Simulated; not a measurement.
# GdZn2: parallel and opposed starts

A self-consistent run ends on one state, which hangs on the start. Several orders of GdZn2 are therefore started and their energies compared.

Program: an electronic-structure code. Level of theory: PBEsol with U = 6 eV on Gd f; plane-wave spin-polarised DFT, collinear, default PAW files, self-consistent single point. Results are calculated unless marked as measured.

## Step 1: The structure

The structure is orthorhombic, space group Imma (No. 74). Conventional cell: a = 4.465 Å, b = 7.129 Å, c = 7.591 Å, α = 90.00°, β = 90.00°, γ = 90.00°. Nearest to Gd lie 12 Zn at 3.06 to 3.23 Å. Nearest to Zn lie 4 Zn at 2.58 to 2.91 Å and 6 Gd at 3.06 to 3.23 Å. Farther neighbours are not listed.

## Step 2: Order 1, typed as ferro ++

A self-consistent run from these starting moments shows which magnetic state they lead to.

All moments start parallel, the simplest order.

Contents of input.yaml:

```yaml
crystal:
  lattice:
    - [-2.232729125, 3.56464633, 3.79564344]
    - [2.232729125, -3.56464633, 3.79564344]
    - [2.232729125, 3.56464633, -3.79564344]
  atoms:
    - { symbol: Gd, position: [0.21750602, 0.46750602, 0.75], spin: 7.0 }
    - { symbol: Gd, position: [0.78249398, 0.53249398, 0.25], spin: 7.0 }
    - { symbol: Zn, position: [0.38030185, 0.83457014, 0.54573172] }
    - { symbol: Zn, position: [0.61969815, 0.16542986, 0.45426828] }
    - { symbol: Zn, position: [0.21116158, 0.16542986, 0.04573172] }
    - { symbol: Zn, position: [0.78883842, 0.83457014, 0.95426828] }
magnetization:
  spin_polarized: true
kpoints:
  mp_grid: { grid: [10, 10, 10] }
hamiltonian:
  xc: pbesol
  hubbard:
    sites: [{ species: Gd, l: f, u_eff: 6.0 }]
    projectors: ortho-atomic
scf:
  occupations: { method: fermi_dirac, width: 0.1 }
  lower_state_search: "off"
checkpoint:
  write: ground.run
  compress: false
  write_wavefunctions: false
  write_every: 100000
```

Launch:

```
dft run input.yaml --threads 8 --pin off --max-ram 15360MiB --backend cpu --events-out ev --progress --plain --runs-dir out
```

Numbers of over 12 decimals in the logs are rounded to 6 here.

The program printed:

```text
Engine: dft, aarch64-unknown-linux-gnu
Pseudopotentials: kind: paw
Pseudopotential: Gd, paw, valence charge 18, recommended cutoff 420 eV (normal), Gd.paw
Pseudopotential: Zn, paw, valence charge 12, recommended cutoff 420 eV (normal), Zn.paw
Functional definition: PBEsol
  exchange = pbesol_x
  correlation = pbesol_c
Crystal: 6 atoms, lattice volume = 120.836 Å³
Basis set: ecut = 420 eV, 2385 PW (Γ)
Bands: 59, of which v1, the nominal top of the filled ones, is band 42 counted from 1 (41 counted from 0)
Symmetry: 8 space group operations
Space group: Imma (ITA 74), of the structure as read, at distance tolerance 4.9e-5 Å
Magnetic group: BNS 74.554 (UNI 652), of the structure as read, at distance tolerance 4.9e-5 Å
k-points: 171 of 1000
Non-local potential: Gd, projectors of the file, l = 0: 3, l = 1: 2, l = 2: 2, l = 3: 3
Non-local potential: Zn, projectors of the file, l = 0: 2, l = 1: 2, l = 2: 3, l = 3: 1
PAW form: soft (Blöchl's): semilocal exchange-correlation on the pseudo side does not see the compensation charge
PAW frozen core: Gd, regenerated for the run's functional, and the local potential with it (the file was generated under x = pbe(κ = 0.804, μ = 0.219515), c = pbe(β = 0.066725))
PAW frozen core: Zn, regenerated for the run's functional, and the local potential with it (the file was generated under x = pbe(κ = 0.804, μ = 0.219515), c = pbe(β = 0.066725))
PAW one-centre angular grid: Gd, 590 points (default); XC on 64 Gauss nodes
PAW one-centre angular grid: Zn, 590 points (default); XC on 64 Gauss nodes
Initial density: superposition of atomic densities (chi_scale 0.1, normalization cell)
Starting moments: Σ|m| = 14 μB on 2 of 6 sites
Initial wavefunctions: pseudopotential atomic-orbital guess
Functional: x = pbesol(κ = 0.804, μ = 0.123457), c = pbesol(β = 0.046)
SCF iter   1: F=—  HF=-31577.670312 eV  |F-HF|=—  |Δ(HF+E_count)|=         —  Δρ=2.24e-1 (↑1.79e-1 ↓2.24e-1)  dr2=5.61e0  dr2_m=4.38e1  M=16.102 μB ∫|m|=16.110 μB  β_m=1.00  ethr=3.10e-3  ⟨swp⟩=6.1  Hψ=78094  notcnv=0  defer=10
preconditioner: auto → Kerker (q_TF=auto, 2.568 Å⁻¹)  [metal: Δε(μ)=0.001 eV  Ē_g=10.773 eV  σ=0.100 eV  W_gap=0.00  n_scr=36 (ndim 8)  ℏωp=30.2 eV  f_vac=0.000  D(μ)=4.19/eV (n_scr^D=36)]
spin=Collinear: Kerker preconditioning applied to the charge; magnetization (m = ρ↑ − ρ↓) channel mixes plain (no charge-response kernel on spin).
SCF iter   2: F=—  HF=-31568.893268 eV  |F-HF|=—  |Δ(HF+E_count)|=    8.78e0  Δρ=3.20e-2 (↑1.34e-2 ↓3.20e-2)  dr2=1.61e0  dr2_m=2.62e-1  M=15.697 μB ∫|m|=15.711 μB  β_m=0.30  ethr=3.10e-3  ⟨swp⟩=2.5  Hψ=45506  notcnv=0  defer=1020
SCF iter   3: F=—  HF=-31575.798758 eV  |F-HF|=—  |Δ(HF+E_count)|=    6.91e0  Δρ=1.70e-2 (↑1.05e-2 ↓1.70e-2)  dr2=3.25e-1  dr2_m=1.51e-1  M=15.624 μB ∫|m|=15.635 μB  β_m=0.30  ethr=1.91e-3  ⟨swp⟩=2.3  Hψ=41647  notcnv=0  defer=1034
SCF iter   4: F=—  HF=-31578.833101 eV  |F-HF|=—  |Δ(HF+E_count)|=    3.03e0  Δρ=1.01e-2 (↑1.01e-2 ↓9.48e-3)  dr2=5.16e-2  dr2_m=9.23e-2  M=15.559 μB ∫|m|=15.568 μB  β_m=0.30  ethr=3.87e-4  ⟨swp⟩=2.5  Hψ=40910  notcnv=0  defer=1034
SCF iter   5: F=—  HF=-31580.285875 eV  |F-HF|=—  |Δ(HF+E_count)|=    1.45e0  Δρ=9.42e-3 (↑9.42e-3 ↓5.75e-3)  dr2=2.92e-2  dr2_m=5.61e-2  M=15.511 μB ∫|m|=15.519 μB  β_m=1.00  ethr=6.14e-5  ⟨swp⟩=2.9  Hψ=46450  notcnv=0  defer=487
SCF iter   6: F=—  HF=-31580.844576 eV  |F-HF|=—  |Δ(HF+E_count)|=   5.59e-1  Δρ=2.77e-3 (↑2.77e-3 ↓1.60e-3)  dr2=1.34e-2  dr2_m=1.07e-3  M=15.401 μB ∫|m|=15.409 μB  β_m=0.30  ethr=3.47e-5  ⟨swp⟩=2.1  Hψ=33207  notcnv=0  defer=482
SCF iter   7: F=—  HF=-31581.211130 eV  |F-HF|=—  |Δ(HF+E_count)|=   3.67e-1  Δρ=8.86e-4 (↑8.86e-4 ↓6.56e-4)  dr2=4.55e-4  dr2_m=4.52e-4  M=15.383 μB ∫|m|=15.391 μB  β_m=0.30  ethr=1.59e-5  ⟨swp⟩=2.1  Hψ=37023  notcnv=0  defer=482
SCF iter   8: F=—  HF=-31581.401667 eV  |F-HF|=—  |Δ(HF+E_count)|=   1.91e-1  Δρ=7.17e-4 (↑7.17e-4 ↓6.51e-4)  dr2=5.09e-4  dr2_m=3.66e-4  M=15.362 μB ∫|m|=15.370 μB  β_m=0.30  ethr=5.41e-7  ⟨swp⟩=2.5  Hψ=38161  notcnv=0  defer=480
SCF iter   9: F=—  HF=-31581.495495 eV  |F-HF|=—  |Δ(HF+E_count)|=   9.38e-2  Δρ=5.60e-4 (↑5.46e-4 ↓5.60e-4)  dr2=1.24e-4  dr2_m=3.21e-4  M=15.345 μB ∫|m|=15.353 μB  β_m=0.30  ethr=5.41e-7  ⟨swp⟩=2.0  Hψ=37422  notcnv=0  defer=480
SCF iter  10: F=—  HF=-31581.541846 eV  |F-HF|=—  |Δ(HF+E_count)|=   4.64e-2  Δρ=5.45e-4 (↑4.62e-4 ↓5.45e-4)  dr2=7.98e-5  dr2_m=2.63e-4  M=15.333 μB ∫|m|=15.342 μB  β_m=0.30  ethr=1.47e-7  ⟨swp⟩=2.1  Hψ=37257  notcnv=0  defer=480
[...]
SCF iter  12: F=—  HF=-31581.576376 eV  |F-HF|=—  |Δ(HF+E_count)|=   1.16e-2  Δρ=4.55e-4 (↑4.55e-4 ↓3.86e-4)  dr2=8.45e-6  dr2_m=1.94e-4  M=15.316 μB ∫|m|=15.324 μB  β_m=0.30  ethr=1.68e-8  ⟨swp⟩=2.6  Hψ=40560  notcnv=0  defer=480
SCF iter  13: F=—  HF=-31581.582214 eV  |F-HF|=—  |Δ(HF+E_count)|=   5.84e-3  Δρ=3.45e-4 (↑3.45e-4 ↓3.41e-4)  dr2=4.89e-7  dr2_m=1.30e-4  M=15.309 μB ∫|m|=15.317 μB  β_m=0.30  ethr=1.01e-8  ⟨swp⟩=2.5  Hψ=36904  notcnv=0  defer=480
Mixer restart at iter 13: flushing history
spin-set hold released at iteration 13 (site moments contracting): the magnetisation degrees of freedom join the quasi-Newton model from the next iteration; the mixer history was flushed
SCF iter  14: F=—  HF=-31581.585152 eV  |F-HF|=—  |Δ(HF+E_count)|=   2.94e-3  Δρ=2.90e-4 (↑2.77e-4 ↓2.90e-4)  dr2=1.09e-6  dr2_m=8.88e-5  M=15.303 μB ∫|m|=15.312 μB  β_m=0.65  ethr=5.82e-10  ⟨swp⟩=3.1  Hψ=48884  notcnv=0  defer=480
SCF iter  15: F=—  HF=-31581.588183 eV  |F-HF|=—  |Δ(HF+E_count)|=   3.03e-3  Δρ=1.16e-4 (↑1.16e-4 ↓7.24e-5)  dr2=1.21e-5  dr2_m=9.02e-6  M=15.283 μB ∫|m|=15.291 μB  β_m=0.69  ethr=5.82e-10  ⟨swp⟩=4.0  Hψ=53970  notcnv=0  defer=480
SCF iter  16: F=—  HF=-31581.588192 eV  |F-HF|=—  |Δ(HF+E_count)|=   8.46e-6  Δρ=4.86e-5 (↑4.86e-5 ↓4.53e-5)  dr2=3.56e-6  dr2_m=2.06e-6  M=15.279 μB ∫|m|=15.288 μB  β_m=0.79  ethr=5.82e-10  ⟨swp⟩=3.0  Hψ=42911  notcnv=0  defer=480
SCF iter  17: F=—  HF=-31581.588198 eV  |F-HF|=—  |Δ(HF+E_count)|=   6.27e-6  Δρ=3.08e-5 (↑3.08e-5 ↓1.94e-5)  dr2=2.45e-6  dr2_m=5.13e-7  M=15.276 μB ∫|m|=15.285 μB  β_m=0.82  ethr=5.82e-10  ⟨swp⟩=3.0  Hψ=38122  notcnv=0  defer=480
SCF iter  18: F=—  HF=-31581.588199 eV  |F-HF|=—  |Δ(HF+E_count)|=   1.28e-6  Δρ=1.22e-5 (↑1.22e-5 ↓1.21e-5)  dr2=5.14e-7  dr2_m=5.39e-8  M=15.274 μB ∫|m|=15.282 μB  β_m=0.82  ethr=5.82e-10  ⟨swp⟩=2.9  Hψ=35426  notcnv=0  defer=480
SCF iter  19: F=—  HF=-31581.588199 eV  |F-HF|=—  |Δ(HF+E_count)|=   1.24e-7  Δρ=9.08e-6 (↑9.08e-6 ↓7.96e-6)  dr2=2.79e-7  dr2_m=3.86e-9  M=15.273 μB ∫|m|=15.282 μB  β_m=0.68  ethr=5.82e-10  ⟨swp⟩=2.0  Hψ=32606  notcnv=0  defer=480
SCF iter  20: F=-31581.588199 eV  HF=-31581.588199 eV  |F-HF|=2.55e-8  |Δ(HF+E_count)|=   1.15e-7  Δρ=2.08e-6 (↑1.91e-6 ↓2.08e-6)  dr2=1.94e-8  dr2_m=2.09e-10  M=15.272 μB ∫|m|=15.281 μB  ethr=1.19e-10  ⟨swp⟩=1.7  Hψ=52942  notcnv=0
SCF 1 converged in 20 iterations: F = -31581.588199 eV  dr2 = 1.94e-8
  greatest PAW one-centre occupation: 0.998 electrons in one spin orbital (limit 2), on the Gd atom at site 1 (counted from 0), in its partial waves of l = 0
SCF converged after 20 iterations
Magnetization: 15.2725 μB (49.6362 up, 34.3638 down)
Absolute magnetization: 15.2843 μB (∫|ρ↑−ρ↓|, with the PAW one-centre terms)
Spin contamination: 0.0426 ħ² per cell (⟨S²⟩ above its minimum at these occupations)
Per-site moments (μB) at R_I (Å): [(7.208413, 1.262233), (7.208413, 1.262233), (0.017957, 1.062435), (0.017957, 1.062435), (0.017957, 1.062435), (0.017957, 1.062435)]
Free energy (F): -31581.588199 eV
Harris-Foulkes:  -31581.588199 eV  (|F-HF|=2.55e-8)
Internal energy: -31581.435470 eV  (E = F + TS)
E sigma→0 (E₀):  -31581.511834 eV
Entropy (-TS):   -0.152730 eV (-25.455 meV/atom)
Fermi energy:    11.895880 eV
--- Per-component energies (eV) ---
  E_band       = 132.870654
  E_kinetic    = 1337.842816
  E_local      = -10247.482371  (includes V_loc(G=0)·N_el)
  E_nonlocal   = 3012.070333
  E_hartree    = 4275.477922
  E_xc         = -1013.142790
  E_vxc        = -723.679797  (∫ρ·V_xc dr)
  E_hubbard    = 0.144662  (on-site DFT+U / exact-exchange correction)
  E_vhub       = -41.782126  (the Hubbard potential's part of the band-sum identity)
  E_paw        = -19831.715196  (= ΣΔE_a)
  E_vpaw       = -1755.040989  (= ΣTr[D̂ρ^β])
  E_aug_tail   = -0.001457  (compensation charges beyond the density's cutoff)
  E_ewald      = -9119.141150
  E_core_change = 4.511761  (= ΣΔE_core)
  E_smearing   = -0.152730  (= −TS)
  E_closure    = 0.000000  (closes the sum)
  Σ components = -31581.588199   (vs F -31581.588199, Δ=0.00e0)
Occupation matrices written to <dir>
```

The job ended after 54 s (8 threads of Arm Neoverse V1, shared host; peak memory 2.2 GiB).

Reading the cycles: dr2 is the Hartree energy of the density residual (eV), the measure of convergence; HF is the Harris–Foulkes estimate of the energy, which meets the free energy F at convergence.

Site moment by atom:

```
atom  site moment (μB)
 Gd1              7.21
 Gd2              7.21
 Zn3              0.02
 Zn4              0.02
 Zn5              0.02
 Zn6              0.02
```

The run ends ferromagnetic, with moments up to 7.21 μB.

## Step 3: Start 2: antiferro +−

Now an order with opposed moments, at the same cutoff and smearing.

input.yaml: that of step 2 with these lines changed.

```diff
@@ -7,3 +7,3 @@
     - { symbol: Gd, position: [0.21750602, 0.46750602, 0.75], spin: 7.0 }
-    - { symbol: Gd, position: [0.78249398, 0.53249398, 0.25], spin: 7.0 }
+    - { symbol: Gd, position: [0.78249398, 0.53249398, 0.25], spin: -7.0 }
     - { symbol: Zn, position: [0.38030185, 0.83457014, 0.54573172] }
```

The program printed:

```text
[...]
Crystal: 6 atoms, lattice volume = 120.836 Å³
Basis set: ecut = 420 eV, 2385 PW (Γ)
Bands: 59, of which v1, the nominal top of the filled ones, is band 42 counted from 1 (41 counted from 0)
Symmetry: 4 space group operations
[...]
k-points: 171 of 1000 (time reversal used)
[...]
Starting moments: Σ|m| = 14 μB on 2 of 6 sites
Starting magnetic order: antiferromagnet; an inversion exchanges its spin sublattices: spin-degenerate at every k-point
[...]
SCF iter   1: F=—  HF=-31577.676669 eV  |F-HF|=—  |Δ(HF+E_count)|=         —  Δρ=2.03e-1 (↑2.03e-1 ↓2.03e-1)  dr2=5.69e0  dr2_m=4.38e1  M=-0.000 μB ∫|m|=15.424 μB  β_m=1.00  ethr=3.10e-3  ⟨swp⟩=5.6  Hψ=76511  notcnv=0  defer=427
[...]
SCF iter   9: F=—  HF=-31581.453638 eV  |F-HF|=—  |Δ(HF+E_count)|=   9.41e-2  Δρ=5.30e-4 (↑5.30e-4 ↓5.30e-4)  dr2=1.23e-4  dr2_m=2.73e-4  M=0.000 μB ∫|m|=14.866 μB  β_m=0.30  ethr=3.44e-7  ⟨swp⟩=2.0  Hψ=38013  notcnv=0  defer=509
[...]
spin-set hold released at iteration 9 (settled: charge residual and site-moment steps within their bounds): the magnetisation degrees of freedom join the quasi-Newton model from the next iteration; the mixer history was flushed
SCF iter  10: F=—  HF=-31581.499570 eV  |F-HF|=—  |Δ(HF+E_count)|=   4.59e-2  Δρ=4.68e-4 (↑4.68e-4 ↓4.68e-4)  dr2=4.10e-5  dr2_m=2.31e-4  M=0.000 μB ∫|m|=14.859 μB  β_m=0.65  ethr=1.46e-7  ⟨swp⟩=2.2  Hψ=38150  notcnv=0  defer=519
[...]
SCF iter  16: F=-31581.545789 eV  HF=-31581.545789 eV  |F-HF|=4.87e-9  |Δ(HF+E_count)|=   6.75e-8  Δρ=1.77e-6 (↑1.77e-6 ↓1.77e-6)  dr2=1.38e-8  dr2_m=1.16e-9  M=0.000 μB ∫|m|=14.833 μB  ethr=1.19e-10  ⟨swp⟩=3.0  Hψ=49233  notcnv=0
SCF 1 converged in 16 iterations: F = -31581.545789 eV  dr2 = 1.38e-8
[...]
SCF converged after 16 iterations
Magnetization: 0.0000 μB (42.0000 up, 42.0000 down)
Absolute magnetization: 14.8417 μB (∫|ρ↑−ρ↓|, with the PAW one-centre terms)
[...]
Per-site moments (μB) at R_I (Å): [(7.144903, 1.262233), (-7.144903, 1.262233), (-0.00711012, 1.062435), (0.00711012, 1.062435), (0.00711012, 1.062435), (-0.00711012, 1.062435)]
Free energy (F): -31581.545789 eV
[...]
Internal energy: -31581.394366 eV  (E = F + TS)
E sigma→0 (E₀):  -31581.470078 eV
Entropy (-TS):   -0.151422 eV (-25.237 meV/atom)
Fermi energy:    11.897514 eV
[...]
Occupation matrices written to <dir>
```

Elapsed: 74 s, on 8 threads; peak memory 2.2 GiB.

Site moment by atom:

| atom | site moment (μB) |
| --- | --- |
| Gd1 | 7.14 |
| Gd2 | -7.14 |
| Zn3 | -0.01 |
| Zn4 | 0.01 |
| Zn5 | 0.01 |
| Zn6 | -0.01 |

The run ends antiferromagnetic, with moments up to 7.14 μB, 7.07 meV an atom above the first run in free energy.

## Step 4: Order 3, typed as antiferro q=(0,0,1/2) +−+−

Wavevectors q are in fractions of the reciprocal vectors of the first cell as typed.

The cell is doubled to 12 atoms to hold this order.

input.yaml, the sections that differ from step 3:

```yaml
crystal:
  lattice:
    - [-2.232729125, 3.56464633, 3.79564344]
    - [2.232729125, -3.56464633, 3.79564344]
    - [4.46545825, 7.12929266, -7.59128688]
  atoms:
    - { symbol: Gd, position: [0.21750602, 0.46750602, 0.375], spin: 7.0 }
    - { symbol: Gd, position: [0.21750602, 0.46750602, 0.875], spin: -7.0 }
    - { symbol: Gd, position: [0.78249398, 0.53249398, 0.125], spin: 7.0 }
    - { symbol: Gd, position: [0.78249398, 0.53249398, 0.625], spin: -7.0 }
    - { symbol: Zn, position: [0.38030185, 0.83457014, 0.27286586] }
    - { symbol: Zn, position: [0.38030185, 0.83457014, 0.77286586] }
    - { symbol: Zn, position: [0.61969815, 0.16542986, 0.22713414] }
    - { symbol: Zn, position: [0.61969815, 0.16542986, 0.72713414] }
    - { symbol: Zn, position: [0.21116158, 0.16542986, 0.02286586] }
    - { symbol: Zn, position: [0.21116158, 0.16542986, 0.52286586] }
    - { symbol: Zn, position: [0.78883842, 0.83457014, 0.47713414] }
    - { symbol: Zn, position: [0.78883842, 0.83457014, 0.97713414] }
kpoints:
  mp_grid: { grid: [10, 10, 5] }
# magnetization, hamiltonian, scf, checkpoint: as in step 3
```

The program printed:

```text
[...]
Crystal: 12 atoms, lattice volume = 241.673 Å³
Basis set: ecut = 420 eV, 4737 PW (Γ)
Bands: 118, of which v1, the nominal top of the filled ones, is band 84 counted from 1 (83 counted from 0)
Symmetry: 2 space group operations
[...]
k-points: 252 of 500
[...]
Starting moments: Σ|m| = 28 μB on 4 of 12 sites
[...]
Free energy (F): -63163.111044 eV
[...]
Internal energy: -63162.805455 eV  (E = F + TS)
E sigma→0 (E₀):  -63162.958250 eV
Entropy (-TS):   -0.305589 eV (-25.466 meV/atom)
Fermi energy:    11.891663 eV
[...]
Occupation matrices written to <dir>
[key lines of the parts left out:]
SCF converged after 16 iterations
Magnetization: 0.0000 μB (84.0000 up, 84.0000 down)
```

Wall time 2.3 min (8 threads); peak memory 9.4 GiB; 18 min of CPU time.

Site moment by atom:

```
atom  site moment (μB)
 Gd1              7.16
 Gd2             -7.16
 Gd3              7.16
 Gd4             -7.16
 Zn5              0.00
 Zn6              0.00
 Zn7              0.00
 Zn8              0.00
 Zn9              0.00
Zn10              0.00
Zn11              0.00
Zn12              0.00
```

The run ends antiferromagnetic, with moments up to 7.16 μB, 5.45 meV an atom above the first run in free energy.

## Step 5: Start 4: antiferro q=(1/2,1/2,1/2) +−−+

The density is converged from the given moments; the state reached depends on that start.

The cell is doubled to 12 atoms to hold this order.

This run holds the same structure in another cell (a 5.666 → 11.331 Å, b 5.666 → 7.591 Å, c 11.331 → 7.129 Å, α 133.6 → 90.0°, β 102.0 → 51.0°, γ 95.9 → 47.9°).

input.yaml, the sections that differ from step 4:

```yaml
crystal:
  lattice:
    - [-4.46545825, 7.12929266, 7.59128688]
    - [0.0, 0.0, 7.59128688]
    - [0.0, 7.12929266, 0.0]
  atoms:
    - { symbol: Gd, position: [0.5, 0.46750602, 0.75], spin: 7.0 }
    - { symbol: Gd, position: [0.0, 0.46750602, 0.75], spin: -7.0 }
    - { symbol: Gd, position: [0.0, 0.53249398, 0.25], spin: -7.0 }
    - { symbol: Gd, position: [0.5, 0.53249398, 0.25], spin: 7.0 }
    - { symbol: Zn, position: [0.499999995, 0.83457014, 0.54573172] }
    - { symbol: Zn, position: [0.999999995, 0.83457014, 0.54573172] }
    - { symbol: Zn, position: [5.0e-09, 0.16542986, 0.45426828] }
    - { symbol: Zn, position: [0.500000005, 0.16542986, 0.45426828] }
    - { symbol: Zn, position: [0.0, 0.16542986, 0.04573172] }
    - { symbol: Zn, position: [0.5, 0.16542986, 0.04573172] }
    - { symbol: Zn, position: [0.5, 0.83457014, 0.95426828] }
    - { symbol: Zn, position: [0.0, 0.83457014, 0.95426828] }
kpoints:
  mp_grid: { grid: [5, 10, 10] }
# magnetization, hamiltonian, scf, checkpoint: as in step 4
```

The program printed:

```text
[...]
Free energy (F): -63163.114865 eV
[...]
Internal energy: -63162.814061 eV  (E = F + TS)
E sigma→0 (E₀):  -63162.964463 eV
Entropy (-TS):   -0.300803 eV (-25.067 meV/atom)
Fermi energy:    11.896734 eV
[...]
Occupation matrices written to <dir>
[key lines of the parts left out:]
SCF converged after 16 iterations
Magnetization: 0.0000 μB (84.0000 up, 84.0000 down)
```

Wall time 54 s (8 threads); peak memory 4.8 GiB.

The run ends antiferromagnetic, with moments up to 7.16 μB, 5.13 meV an atom above the first run in free energy.

[end of part 1 of 2]

[Logs and program files are shortened in this print: banners, set-up blocks, solver, clock and traceback lines can be left out without a mark of their own.]

[Logs are printed without paths, hosts, clocks, repeated set-up lines and the standing remarks that a program may print on its own settings, such as how far it seeks lower states.]

[Hosts, paths, dates, database ids (printed as entryN), source tags and the programs' standing remarks are cut or masked in the printed files.]

[Where a cell is said to come from a database of computed structures, the database is the Materials Project.]
